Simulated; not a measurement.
# Calculated records

**TlBr (Pm-3m): phonons and vibrational spectra**

Symmetry: Pm-3m, No. 221, cubic system. The conventional cell has a = 4.053 Å, b = 4.053 Å, c = 4.053 Å, α = 90.00°, β = 90.00°, γ = 90.00°. Tl has 8 Br at 3.51 Å nearest. Br has 8 Tl at 3.51 Å nearest. Farther neighbours and most contacts between anions are not listed.

```
Tl Br
1.0
     4.05285    0.00000    0.00000
     0.00000    4.05285    0.00000
     0.00000    0.00000    4.05285
Tl Br
1 1
Direct
  0.00000 0.00000 0.00000
  0.50000 0.50000 0.50000
```

```yaml
method: DFT PBE, scalar-relativistic, plane waves, PAW; PAW set soft_1
program: unnamed code
settings_of_one_run: cutoff 420 eV, 6×6×6 k-mesh, fixed occupations, PAW set soft 1
cost: 3 runs, 52 s in all on 4 threads of Intel Xeon at 2.50GHz (Skylake/Cascade Lake), shared host (the runs of this entry)
notes: The program’s warnings: field response mesh resolution. With the field response the log warns that the k mesh is coarse for the force constants too, so the frequencies may not be converged. Spin-orbit coupling is left out, which can matter for the heavy elements here. With the macroscopic field of the longitudinal modes the top of the zone-centre spectrum lies at 99 cm⁻¹, against 17 cm⁻¹ without it. These are harmonic frequencies at zero temperature: anharmonic shifts, linewidths and thermal expansion are left out.
space_group_after_relaxation_within_0p01_a: Pm-3m
volume_per_atom: 33.3 Å³
gap_on_the_k_mesh: 2.00 eV
highest_optical_mode_at_the_zone_centre_no_lo_to_term: 17.1 cm⁻¹
top_of_the_zone_centre_spectrum_with_the_field: 99.2 cm⁻¹
lowest_optical_zone_centre_mode: 17.1 cm⁻¹
mean_high_frequency_dielectric_constant: 5.69
mean_static_dielectric_constant: 192
largest_born_charge_third_of_the_trace: 2.05 e
imaginary_modes_at_gamma_the_only_wavevector_solved: none
```

The structure is stable against zone-centre distortions, since no mode there is imaginary; other wavevectors were not solved, so zone-boundary instabilities are untested. Without the field, the optical modes at Γ form one degenerate level at 17 cm⁻¹.

[Logs are printed without paths, hosts, clocks, repeated set-up lines and the standing remarks that a program may print on its own settings, such as how far it seeks lower states.]

[Hosts, paths, dates, database ids (printed as entryN), source tags and the programs' standing remarks are cut or masked in the printed files.]
